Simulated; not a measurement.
# Sr2SnO4 (I4/mmm): Y_Sn, q = −1, part 3 of 3

Wanted: the geometry of Y_Sn at charge −1 in Sr2SnO4 (I4/mmm), and the states that it brings. We take a cell of 56 host atoms with 1 Sn taken out and 1 Y put in.

Plane-wave PAW DFT, PBEsol; relaxation and single points of a defect supercell at fixed charge in a uniform background.

So far. Step 3 (Single point): Under PBEsol at one point at (¼, ¼, ¼), the highest filled state is spread over 4 of 56 atoms, and the lowest empty one, 3.54 eV above it, is spread over 27 of 56 atoms.

### Step 4. A twin run

Level of this step: plane-wave DFT, PBEsol; single point of a charged defect supercell on the structure relaxed with PBEsol, settings changed.

A result that moves with a numerical setting isn't converged in it, so settings are changed against the first run's last step.

Input file qm1.try0/input.yaml:

```yaml
crystal:
  lattice:
    - [8.1178694, 0.0, 0.0]
    - [0.0, 8.1178694, 0.0]
    - [0.0, 0.0, 12.52065784]
  atoms:
    - { symbol: Sr, position: [-0.01994455, 0.00168103, 0.64915244] }
    - { symbol: Sr, position: [0.25035049, 0.26270656, 0.147397] }
    - { symbol: Sr, position: [0.02106827, -0.00013906, 0.34877298] }
    - { symbol: Sr, position: [0.25032483, 0.23751953, 0.85298793] }
    - { symbol: Sn, position: [-0.0001841, 0.00059278, -0.0003282] }
    - { symbol: Sn, position: [0.25032667, 0.2501247, 0.50019041] }
    - { symbol: O, position: [0.04136899, 0.00228449, 0.83767891] }
    - { symbol: O, position: [0.24647367, 0.21054253, 0.33404811] }
    - { symbol: O, position: [-0.04379815, 0.00196165, 0.161218] }
    - { symbol: O, position: [0.25416655, 0.28969508, 0.66633888] }
    - { symbol: O, position: [-0.00015303, 0.25018067, -0.00030875] }
    - { symbol: O, position: [0.21643346, 0.01022803, 0.52790692] }
    - { symbol: O, position: [-0.00126421, 0.28980717, 0.50185011] }
    - { symbol: O, position: [0.25039804, 0.00099327, 0.02976781] }
    - { symbol: Sr, position: [0.01128539, 0.50179608, 0.65093635] }
    - { symbol: Sr, position: [0.25152758, 0.73590167, 0.14469058] }
    - { symbol: Sr, position: [-0.00864876, 0.49989155, 0.35221466] }
    - { symbol: Sr, position: [0.2491407, 0.76436188, 0.85570286] }
    - { symbol: Sn, position: [-0.00026249, 0.49976485, 0.00064055] }
    - { symbol: "Y", position: [0.25032225, 0.7501236, 0.50018911] }
    - { symbol: O, position: [-0.04504955, 0.49836615, 0.83929585] }
    - { symbol: O, position: [0.2498254, 0.80087068, 0.32437696] }
    - { symbol: O, position: [0.04220934, 0.4983742, 0.16256994] }
    - { symbol: O, position: [0.2508099, 0.6994077, 0.67601697] }
    - { symbol: O, position: [-0.00130934, 0.75018945, 0.00074381] }
    - { symbol: O, position: [0.28422349, 0.4900215, 0.47247783] }
    - { symbol: O, position: [-0.00923413, 0.71296046, 0.50103345] }
    - { symbol: O, position: [0.25025247, 0.49925005, -0.02939334] }
    - { symbol: Sr, position: [0.50929998, 0.00033506, 0.64815143] }
    - { symbol: Sr, position: [0.7517877, 0.23770948, 0.14749171] }
    - { symbol: Sr, position: [0.48940419, -0.00156761, 0.34942385] }
    - { symbol: Sr, position: [0.74883717, 0.26255077, 0.85289581] }
    - { symbol: Sn, position: [0.5009106, 0.00047826, -0.00027713] }
    - { symbol: Sn, position: [0.75032623, 0.25011551, 0.50019439] }
    - { symbol: O, position: [0.45843594, 0.00186043, 0.83779238] }
    - { symbol: O, position: [0.75091547, 0.28728271, 0.33520727] }
    - { symbol: O, position: [0.54571179, 0.00188733, 0.1610679] }
    - { symbol: O, position: [0.74973571, 0.21295761, 0.66518263] }
    - { symbol: O, position: [0.50080518, 0.25006332, 0.00066623] }
    - { symbol: O, position: [0.78840892, 0.00205445, 0.47687902] }
    - { symbol: O, position: [0.50191917, 0.21042444, 0.49853052] }
    - { symbol: O, position: [0.75032734, 8.843e-05, -0.03176838] }
    - { symbol: Sr, position: [0.4795408, 0.50040232, 0.65158611] }
    - { symbol: Sr, position: [0.75100942, 0.76404341, 0.14718621] }
    - { symbol: Sr, position: [0.52058091, 0.49856939, 0.35120836] }
    - { symbol: Sr, position: [0.74962174, 0.73617884, 0.85320383] }
    - { symbol: Sn, position: [0.50083573, 0.49965038, 0.0006922] }
    - { symbol: Sn, position: [0.75032574, 0.75011959, 0.50019363] }
    - { symbol: O, position: [0.54443089, 0.49829669, 0.83914211] }
    - { symbol: O, position: [0.74853302, 0.71253633, 0.3336736] }
    - { symbol: O, position: [0.45927533, 0.49794941, 0.16268741] }
    - { symbol: O, position: [0.75211435, 0.7876883, 0.6667119] }
    - { symbol: O, position: [0.5019604, 0.7500527, -0.00036744] }
    - { symbol: O, position: [0.71224221, 0.49817199, 0.5235026] }
    - { symbol: O, position: [0.50988056, 0.78726573, 0.49934529] }
    - { symbol: O, position: [0.75032135, 0.5001481, 0.03213066] }
  host:
    repeats: [2, 2, 1]
    atoms:
      - { symbol: Sr, position: [0.0, 0.0, 0.6460198] }
      - { symbol: Sr, position: [0.5, 0.5, 0.1460198] }
      # ... 12 more atoms of the perfect host
total_charge: -1
basis:
  ecutwfc: 420
  xc_grid: 2
hamiltonian:
  xc: pbesol
kpoints:
  mp_grid: { grid: [1, 1, 1], shift: [0.0, 0.0, 0.0] }
scf:
  occupations: { method: fermi_dirac, width: 0.15 }
  max_iter: 100
output:
  forces: true
  eigenvalues: true
  charged_corrections:
    epsilon: [3.97, 3.97, 4.06]
    static_epsilon: [40.36, 40.36, 12.61]
    defect_position: [0.25, 0.75, 0.5]
```

On the command line:

```
$ dft run input.yaml --threads 4 --pin off --max-ram 6594MiB --backend cpu --events-out ev --progress --plain --runs-dir out
```

Numbers of over 12 decimals in the logs are rounded to 6 here.

Output:

```text
[...]
band count auto-derived: 292 (N_el = 462.0; filled up to band 231; 287 by the electrons, moments and atoms)
[...]
Crystal: 56 atoms, lattice volume = 825.109 Å³
Basis set: ecut = 420 eV, 16097 PW (Γ), exchange–correlation on 120×120×180 points (8 copies of the dense FFT grid, shifted against one another)
Bands: 292, of which v1, the nominal top of the filled ones, is band 231 counted from 1 (230 counted from 0)
Symmetry: 1 space group operations
[...]
k-points: 1
[...]
SCF iter   1: F=—  HF=-119316.284015 eV  |F-HF|=—  |Δ(HF+E_count)|=         —  Δρ=1.70e-2  dr2=2.00e0  ethr=1.77e-3  ⟨swp⟩=10.0  Hψ=1597  notcnv=0  defer=9
[...]
SCF iter  10: F=-119315.728931 eV  HF=-119315.728931 eV  |F-HF|=2.10e-8  |Δ(HF+E_count)|=   5.51e-8  Δρ=1.66e-6  dr2=2.16e-8  ethr=2.16e-11  ⟨swp⟩=14.0  Hψ=1819  notcnv=0
SCF 1 converged in 10 iterations: F = -119315.728931 eV  dr2 = 2.16e-8
[...]
SCF converged after 10 iterations
Free energy (F): -119315.728931 eV
[...]
Internal energy: -119315.728143 eV  (E = F + TS)
E sigma→0 (E₀):  -119315.728537 eV
Entropy (-TS):   -0.000788 eV (-0.014 meV/atom)
Fermi energy:    10.031807 eV
[...]
--- Forces (eV/Å), atoms counted from 1 ---
  atom   1  Sr     0.02984028    -0.03588257    -0.00476510
  atom   2  Sr     0.01681656    -0.02323154     0.00500185
  atom   3  Sr     0.03250153    -0.04189782     0.00297591
  [... 8 atoms left out ...]
  atom  12  O     -0.01926531    -0.00312052     0.03035798
  [... 2 atoms left out ...]
  atom  15  Sr    -0.00019282     0.07679054    -0.01164102
  [... 4 atoms left out ...]
  atom  20  Y     -0.00058169     0.00144145     0.00047716
  [... 1 atom left out ...]
  atom  22  O     -0.03192938     0.05296782    -0.07659590
  [... 1 atom left out ...]
  atom  24  O      0.03267492    -0.05371292     0.07414328
  [... 1 atom left out ...]
  atom  26  O      0.01910553     0.00270818    -0.03073891
  atom  27  O      0.01740144    -0.07755367    -0.02202695
  [... 15 atoms left out ...]
  atom  43  Sr    -0.03038789     0.04170061    -0.00148996
  [... 11 atoms left out ...]
  atom  55  O     -0.01681608     0.07765180     0.02119440
  [... 1 atom left out ...]
  max |Σ_I F_I| component: 2.18e-6 eV/Å
[...]
--- Band table (eV) ---
[...]
```

The job ended after 9.3 s (4 threads of Arm Neoverse V2, shared host; peak memory 1.1 GiB).

The change under test: scf.occupations.method = "fermi_dirac" (was "fixed"), scf.occupations.width = 0.15 and kpoints.mp_grid.shift = [0.0, 0.0, 0.0] (was [0.25, 0.25, 0.25]). Keys that steer the run, such as step limits, occupations and the start, can differ too, as the input shows.

The energy moves by 0.489 eV against the sound run on this structure.

### Step 5. Results

| Item | Value |
| --- | --- |
| charge | −1 |
| total moment | none, the run has no spin polarisation |
| energy gained in the first finished relaxation of this state as set up | 2.99 eV, from the randomly displaced start |
| largest displacement from the ideal sites | 0.45 Å |
| neighbours of Y20 | O 2.13, O 2.13, O 2.16, O 2.16, O 2.24, O 2.24 Å |
| move of Y20 off its site | 0.00 Å |
| highest filled state at the first k-point | spread over 4 of 56 atoms |
| lowest empty state at the first k-point | 3.54 eV above it, spread over 27 of 56 atoms |

What this shows: At charge −1 the cell relaxes by 2.99 eV from its start (a figure that depends in part on that start) in its first finished relaxation; after the last one (PBEsol) atoms stand up to 0.45 Å from the ideal sites; at the first k-point the highest filled state is spread over 4 of 56 atoms and the lowest empty one lies 3.54 eV above it. The energy fell by 2.993 eV from the randomly displaced start; against the sites as typed, O12 ends farthest off, by 0.45 Å, once the mean shift is taken out. Atoms in the farther half of the cell moved by 0.10 Å (median): the host may distort by itself, the coarse k-points may move its atoms, or the cell is too small for the defect's strain, so these moves and energies may not be those of an isolated defect. What this leaves open: one k-point off the zone centre stands for the whole zone; the images are only 8.1 Å apart; PBEsol makes the gap too small and tends to spread out bound carriers; spin–orbit coupling, which can matter with heavy atoms, is left out.

[Logs are printed without paths, hosts, clocks, repeated set-up lines and the standing remarks that a program may print on its own settings, such as how far it seeks lower states.]

[Hosts, paths, dates, database ids (printed as entryN), source tags and the programs' standing remarks are cut or masked in the printed files.]

[A defect's name tells the site on which it was built; relaxed atoms can leave that site.]

[For some hosts the program warned that the k-mesh of the response run may be too coarse for force constants and the static dielectric constant; such warnings are not shown here.]
